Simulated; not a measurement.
**Charge state −2 of V_Be (site 2) in BeH2 (Ibam)**

Wanted: the geometry of V_Be (site 2) at charge −2 in BeH2 (Ibam), and the states that it brings. We take a cell of 72 host atoms with 1 Be taken out.

Main program and level: unnamed code; plane-wave PAW DFT, PBEsol; relaxation and single points of a defect supercell at fixed charge in a uniform background.

Report form: the programs' logs are mostly left out.

### Step 1. Set-up

The cell holds 71 atoms: 23 Be and 48 H. Its edges and angles: a = 11.555 Å, b = 8.530 Å, c = 9.625 Å, α = 78.8°, β = 46.4°, γ = 54.8°. It derives from BeH2 (space group Ibam). Nearest the centre at fractional (0.125, 0.625, 0.875): H27 at 1.44 Å, H32 at 1.44 Å, H64 at 1.44 Å, H36 at 1.44 Å, Be19 at 2.44 Å, Be9 at 2.44 Å, Be12 at 2.44 Å, Be20 at 2.44 Å. The cell carries charge −2.

The host's dielectric constants go in as inputs: (3.63, 3.74, 3.59) for the electrons alone, (4.37, 5.16, 5.26) with the ions, from a response run on this crystal (DFPT, PBEsol) at that run's own cell.

The cell's shortest repeat is 8.0 Å.

### Step 2. Geometry, PBEsol

Each atom starts 0.05 Å or so off its site in a random direction: a symmetric start keeps its symmetry, and would miss off-centre moves and Jahn–Teller distortions. Forces are taken at one point at (¼, ¼, ¼). The cell holds 2 electrons more than the neutral one, with a uniform background that keeps it neutral on the whole.

The input, qm2.relax/input.yaml:

```yaml
crystal:
  lattice:
    - [0.0, 8.75735955, 7.53777216]
    - [3.99332615, 0.0, 7.53777216]
    - [3.99332615, 8.75735955, 0.0]
  atoms:
    - { symbol: Be, position: [0.125, 0.625, 0.375] }
    - { symbol: Be, position: [0.375, 0.875, 0.625] }
    - { symbol: Be, position: [0.625, 0.125, 0.875] }
    - { symbol: Be, position: [0.875, 0.375, 0.125] }
    - { symbol: Be, position: [0.375, 0.875, 0.125] }
    - { symbol: Be, position: [0.625, 0.125, 0.375] }
    - { symbol: Be, position: [0.875, 0.375, 0.625] }
    - { symbol: Be, position: [0.02468412, 0.47531588, 0.64340939] }
    - { symbol: Be, position: [0.27468412, 0.72531588, 0.89340939] }
    - { symbol: Be, position: [0.52468412, 0.97531588, 0.14340939] }
    - { symbol: Be, position: [0.77468412, 0.22531588, 0.39340939] }
    - { symbol: Be, position: [0.14340939, 0.35659061, 0.02468412] }
    - { symbol: Be, position: [0.39340939, 0.60659061, 0.27468412] }
    - { symbol: Be, position: [0.64340939, 0.85659061, 0.52468412] }
    - { symbol: Be, position: [0.89340939, 0.10659061, 0.77468412] }
    - { symbol: Be, position: [0.10659061, 0.89340939, 0.22531588] }
    - { symbol: Be, position: [0.35659061, 0.14340939, 0.47531588] }
    - { symbol: Be, position: [0.60659061, 0.39340939, 0.72531588] }
    - { symbol: Be, position: [0.85659061, 0.64340939, 0.97531588] }
    - { symbol: Be, position: [0.22531588, 0.77468412, 0.60659061] }
    - { symbol: Be, position: [0.47531588, 0.02468412, 0.85659061] }
    - { symbol: Be, position: [0.72531588, 0.27468412, 0.10659061] }
    - { symbol: Be, position: [0.97531588, 0.52468412, 0.35659061] }
    - { symbol: H, position: [0.16190418, 0.99209117, 0.24854513] }
    - { symbol: H, position: [0.41190418, 0.24209117, 0.49854513] }
    - { symbol: H, position: [0.66190418, 0.49209117, 0.74854513] }
    - { symbol: H, position: [0.91190418, 0.74209117, 0.99854513] }
    - { symbol: H, position: [0.00790883, 0.83809582, 0.40254049] }
    - { symbol: H, position: [0.25790883, 0.08809582, 0.65254049] }
    - { symbol: H, position: [0.50790883, 0.33809582, 0.90254049] }
    - { symbol: H, position: [0.75790883, 0.58809582, 0.15254049] }
    - { symbol: H, position: [0.24854513, 0.59745951, 0.66190418] }
    - { symbol: H, position: [0.49854513, 0.84745951, 0.91190418] }
    - { symbol: H, position: [0.74854513, 0.09745951, 0.16190418] }
    - { symbol: H, position: [0.99854513, 0.34745951, 0.41190418] }
    - { symbol: H, position: [0.09745951, 0.74854513, 0.99209117] }
    - { symbol: H, position: [0.34745951, 0.99854513, 0.24209117] }
    - { symbol: H, position: [0.59745951, 0.24854513, 0.49209117] }
    - { symbol: H, position: [0.84745951, 0.49854513, 0.74209117] }
    - { symbol: H, position: [0.21958051, 0.78041949, 0.46069034] }
    - { symbol: H, position: [0.46958051, 0.03041949, 0.71069034] }
    - { symbol: H, position: [0.71958051, 0.28041949, 0.96069034] }
    - { symbol: H, position: [0.96958051, 0.53041949, 0.21069034] }
    - { symbol: H, position: [0.21069034, 0.28930966, 0.46958051] }
    - { symbol: H, position: [0.46069034, 0.53930966, 0.71958051] }
    - { symbol: H, position: [0.71069034, 0.78930966, 0.96958051] }
    - { symbol: H, position: [0.96069034, 0.03930966, 0.21958051] }
    - { symbol: H, position: [0.03041949, 0.46958051, 0.78930966] }
    - { symbol: H, position: [0.28041949, 0.71958051, 0.03930966] }
    - { symbol: H, position: [0.53041949, 0.96958051, 0.28930966] }
    - { symbol: H, position: [0.78041949, 0.21958051, 0.53930966] }
    - { symbol: H, position: [0.03930966, 0.96069034, 0.78041949] }
    - { symbol: H, position: [0.28930966, 0.21069034, 0.03041949] }
    - { symbol: H, position: [0.53930966, 0.46069034, 0.28041949] }
    - { symbol: H, position: [0.78930966, 0.71069034, 0.53041949] }
    - { symbol: H, position: [0.15254049, 0.50145487, 0.25790883] }
    - { symbol: H, position: [0.40254049, 0.75145487, 0.50790883] }
    - { symbol: H, position: [0.65254049, 0.00145487, 0.75790883] }
    - { symbol: H, position: [0.90254049, 0.25145487, 0.00790883] }
    - { symbol: H, position: [0.00145487, 0.65254049, 0.58809582] }
    - { symbol: H, position: [0.25145487, 0.90254049, 0.83809582] }
    - { symbol: H, position: [0.50145487, 0.15254049, 0.08809582] }
    - { symbol: H, position: [0.75145487, 0.40254049, 0.33809582] }
    - { symbol: H, position: [0.24209117, 0.41190418, 0.84745951] }
    - { symbol: H, position: [0.49209117, 0.66190418, 0.09745951] }
    - { symbol: H, position: [0.74209117, 0.91190418, 0.34745951] }
    - { symbol: H, position: [0.99209117, 0.16190418, 0.59745951] }
    - { symbol: H, position: [0.08809582, 0.25790883, 0.00145487] }
    - { symbol: H, position: [0.33809582, 0.50790883, 0.25145487] }
    - { symbol: H, position: [0.58809582, 0.75790883, 0.50145487] }
    - { symbol: H, position: [0.83809582, 0.00790883, 0.75145487] }
  host:
    repeats: [1, 1, 1]
    atoms:
      - { symbol: Be, position: [0.125, 0.625, 0.375] }
      - { symbol: Be, position: [0.375, 0.875, 0.625] }
      # ... 70 more atoms of the perfect host
total_charge: -2
basis:
  ecutwfc: 420
  xc_grid: 2
hamiltonian:
  xc: pbesol
kpoints:
  mp_grid: { grid: [1, 1, 1], shift: [0.25, 0.25, 0.25] }
scf:
  occupations: { method: fixed }
  max_iter: 100
output:
  forces: true
  charged_corrections:
    epsilon: [3.63, 3.74, 3.59]
    static_epsilon: [4.37, 5.16, 5.26]
    defect_position: [0.125, 0.625, 0.875]
relax:
  f_tol: 0.02
  max_steps: 80
  random_displacement: { amplitude: 0.05, seed: 6061 }
checkpoint:
  write: "../qm2.relax.run"
  compress: false
  write_wavefunctions: true
  write_every: 100000
```

On the command line:

```sh
dft run input.yaml --threads 4 --pin off --max-ram 7536MiB --backend cpu --events-out ev --progress --plain --runs-dir out
```

It took 38 s on 4 threads of Arm Neoverse V1, shared host; peak memory 0.75 GiB.

The steps of the relaxation:

| step | energy less that of the first step (eV) | largest force component (eV/Å) |
| --- | --- | --- |
| 1 | 0.0000 | 1.8079 |
| 2 | -1.1440 | 0.6699 |
| 3 | -1.4220 | 0.1723 |
| 4 | -1.4583 | 0.0832 |
| 5 | -1.4357 | 0.3240 |
| 6 | -1.4714 | 0.0368 |
| 7 | -1.4792 | 0.0760 |
| 8 | -1.4894 | 0.0955 |
| 9 | -1.5028 | 0.1027 |
| 10 | -1.5162 | 0.0975 |
| 11 | -1.5177 | 0.2688 |
| 12 | -1.5653 | 0.0604 |
| 13 | -1.5942 | 0.0882 |
| 14 | -1.5668 | 0.2758 |
| 15 | -1.6065 | 0.0393 |
| 16 | -1.6078 | 0.0264 |
| 17 | -1.6088 | 0.0174 |

Relaxation steps 5, 14 were tried and not accepted.

The atoms that moved most (Å, from the sites as typed, ahead of the random displacement, the mean shift of all atoms taken out):

| atom | dx | dy | dz | length |
| --- | --- | --- | --- | --- |
| H36 | 0.337 | 0.831 | 0.204 | 0.920 |
| H64 | -0.349 | 0.812 | -0.209 | 0.908 |
| H49 | -0.077 | -0.070 | 0.855 | 0.861 |
| H53 | 0.079 | -0.057 | -0.839 | 0.845 |
| H31 | -0.084 | -0.346 | -0.209 | 0.413 |
| H57 | 0.070 | -0.346 | 0.203 | 0.407 |
| H61 | -0.091 | -0.295 | -0.156 | 0.345 |
| H68 | 0.079 | -0.286 | 0.148 | 0.332 |

The largest force component ends at 0.0174 eV/Å, within the tolerance of 0.02 eV/Å. The energy fell by 1.61 eV, counted from the randomly displaced start.

The atoms nearest to the centre after the run:

| atom | distance (Å) |
| --- | --- |
| H32 | 1.471 |
| H27 | 1.517 |
| H64 | 2.256 |
| H36 | 2.271 |
| Be20 | 2.460 |
| Be19 | 2.462 |
| H48 | 2.531 |
| H52 | 2.541 |

### Step 3. Single point

Defect states can disperse in a cell of this size, so the energy is taken again at a 2×2×2 shifted mesh, on the relaxed structure. This run also reports how far each state near the gap is spread.

The sampling is now a 2×2×2 shifted mesh.

The input, qm2.point/input.yaml:

```yaml
crystal:
  checkpoint: "../qm2.relax.run"
  host: checkpoint
total_charge: -2
basis:
  ecutwfc: 420
  xc_grid: 2
hamiltonian:
  xc: pbesol
kpoints:
  mp_grid: { grid: [2, 2, 2], shift: [0.5, 0.5, 0.5] }
scf:
  occupations: { method: fermi_dirac, width: 0.01 }
  max_iter: 100
output:
  forces: true
  eigenvalues: true
  charged_corrections:
    epsilon: [3.63, 3.74, 3.59]
    static_epsilon: [4.37, 5.16, 5.26]
    defect_position: [0.125, 0.625, 0.875]
  eigenstates: { localisation: true }
  populations: true
checkpoint:
  read: "../qm2.relax.run"
  write: "../qm2.point.run"
  compress: false
  write_wavefunctions: false
  write_every: 100000
```

Run time: 14 s. Hardware: 4 threads; peak memory 1.5 GiB.

Under PBEsol at a 2×2×2 shifted mesh the largest force component on this structure is 0.09 eV/Å.

States next to the filling edge at the first k-point, on the run's own zero (eigenstates.tsv). The participation number counts the atoms that a state is spread over, of 71; bands count from 0.

| spin | band | energy (eV) | occupation | participation | largest share on | share |
| --- | --- | --- | --- | --- | --- | --- |
| both | 42 | -1.634 | 2.00 | 35.5 | H31 | 0.09 |
| both | 43 | -1.589 | 2.00 | 44.8 | H68 | 0.06 |
| both | 44 | -0.774 | 2.00 | 14.8 | H32 | 0.17 |
| both | 45 | -0.289 | 2.00 | 14.9 | H36 | 0.14 |
| both | 46 | 0.039 | 2.00 | 10.7 | H32 | 0.22 |
| both | 47 | 0.208 | 2.00 | 12.6 | H32 | 0.18 |
| both | 48 | 4.374 | 0.00 | 61.9 | H42 | 0.03 |
| both | 49 | 4.400 | 0.00 | 60.6 | H63 | 0.03 |
| both | 50 | 4.495 | 0.00 | 62.7 | H56 | 0.03 |
| both | 51 | 4.659 | 0.00 | 57.5 | H51 | 0.03 |
| both | 52 | 4.714 | 0.00 | 58.2 | H42 | 0.03 |

Under PBEsol at the first k-point of a 2×2×2 shifted mesh, the highest filled state is spread over 13 of 71 atoms, and the lowest empty one, 4.17 eV above it, is spread over 62 of 71 atoms.

Löwdin populations of the atoms near the centre, and their excess over far atoms of the same element, which can also hold differences between inequivalent host sites (the log counts sites from 0):

| atom | distance from the centre (Å) | electrons | excess |
| --- | --- | --- | --- |
| H32 | 1.47 | 1.587 | -0.010 |
| H27 | 1.52 | 1.584 | -0.013 |
| H64 | 2.26 | 1.576 | -0.021 |
| H36 | 2.27 | 1.575 | -0.021 |
| Be20 | 2.46 | 0.623 | 0.041 |
| Be19 | 2.46 | 0.625 | 0.043 |
| H48 | 2.53 | 1.588 | -0.009 |
| H52 | 2.54 | 1.587 | -0.010 |

### Step 4. One more run at this charge

The same structure is run with another model, to see what that does to the forces and levels; the change is named below.

The input, qm2.try0/input.yaml:

```yaml
crystal:
  lattice:
    - [0.0, 8.75735955, 7.53777216]
    - [3.99332615, 0.0, 7.53777216]
    - [3.99332615, 8.75735955, 0.0]
  atoms:
    - { symbol: Be, position: [0.12142869, 0.62605458, 0.3700423] }
    - { symbol: Be, position: [0.37392136, 0.87915636, 0.61099024] }
[... 6 atom lines left out ...]
    - { symbol: Be, position: [0.29298515, 0.72985914, 0.8872486] }
[... 2 atom lines left out ...]
    - { symbol: Be, position: [0.13754061, 0.34143689, 0.04217506] }
[... 6 atom lines left out ...]
    - { symbol: Be, position: [0.84527998, 0.65507717, 0.98507197] }
    - { symbol: Be, position: [0.23467015, 0.76590563, 0.59665397] }
[... 6 atom lines left out ...]
    - { symbol: H, position: [0.89902669, 0.73086154, 1.02637492] }
[... 4 atom lines left out ...]
    - { symbol: H, position: [0.27253888, 0.59949574, 0.65738639] }
[... 3 atom lines left out ...]
    - { symbol: H, position: [0.11576421, 0.75816637, 1.06796689] }
[... 6 atom lines left out ...]
    - { symbol: H, position: [0.97566251, 0.53125891, 0.20656559] }
[... 1 atom line left out ...]
    - { symbol: H, position: [0.45879141, 0.5380356, 0.72360158] }
[... 2 atom lines left out ...]
    - { symbol: H, position: [0.02917554, 0.49106219, 0.78622061] }
[... 3 atom lines left out ...]
    - { symbol: H, position: [0.03579521, 0.94567419, 0.78018415] }
[... 11 atom lines left out ...]
    - { symbol: H, position: [0.31773869, 0.30930476, 0.86374551] }
[... 6 atom lines left out ...]
    - { symbol: H, position: [0.83415781, 0.00939278, 0.74713817] }
  host:
    repeats: [1, 1, 1]
    atoms:
      - { symbol: Be, position: [0.125, 0.625, 0.375] }
      - { symbol: Be, position: [0.375, 0.875, 0.625] }
      # ... 70 more atoms of the perfect host
total_charge: -2
basis:
  ecutwfc: 420
  xc_grid: 2
hamiltonian:
  xc: rpbe
  dispersion: d4
kpoints:
  mp_grid: { grid: [1, 1, 1], shift: [0.25, 0.25, 0.25] }
scf:
  occupations: { method: methfessel_paxton, width: 0.3 }
  max_iter: 100
output:
  forces: true
  eigenvalues: true
  charged_corrections:
    epsilon: [3.63, 3.74, 3.59]
    static_epsilon: [4.37, 5.16, 5.26]
    defect_position: [0.125, 0.625, 0.875]
```

The job ended after 6.3 s (4 threads; peak memory 0.73 GiB; 24 s of CPU time).

The run converged with other settings, drawn as a test and not checked for convergence; the results below rest on the first set.

What was changed: hamiltonian.xc = "rpbe" (was "pbesol"), hamiltonian.dispersion = "d4", scf.occupations.method = "methfessel_paxton" (was "fixed") and scf.occupations.width = 0.3.

### Step 5. Summary of results

- charge: −2
- total moment: none, the run has no spin polarisation
- energy gained in the first finished relaxation of this state as set up: 1.61 eV, from the randomly displaced start
- largest displacement from the ideal sites: 0.92 Å
- atoms nearest to the centre: H 1.47, H 1.52, H 2.26, H 2.27, Be 2.46, Be 2.46 Å
- highest filled state at the first k-point: spread over 13 of 71 atoms
- lowest empty state at the first k-point: 4.17 eV above it, spread over 62 of 71 atoms

At charge −2 the cell relaxes by 1.61 eV from its start (a figure that depends in part on that start) in its first finished relaxation; after the last one (PBEsol) atoms stand up to 0.92 Å from the ideal sites; at the first k-point the highest filled state is spread over 13 of 71 atoms and the lowest empty one lies 4.17 eV above it. The energy fell by 1.609 eV from the randomly displaced start; against the sites as typed, H36 ends farthest off, by 0.92 Å, once the mean shift is taken out. Keep in mind: the images are only 8.0 Å apart; PBEsol makes the gap too small and tends to spread out bound carriers.

[Logs are printed without paths, hosts, clocks, repeated set-up lines and the standing remarks that a program may print on its own settings, such as how far it seeks lower states.]

[Hosts, paths, dates, database ids (printed as entryN), source tags and the programs' standing remarks are cut or masked in the printed files.]

[A defect's name tells the site on which it was built; relaxed atoms can leave that site.]

[For some hosts the program warned that the k-mesh of the response run may be too coarse for force constants and the static dielectric constant; such warnings are not shown here.]
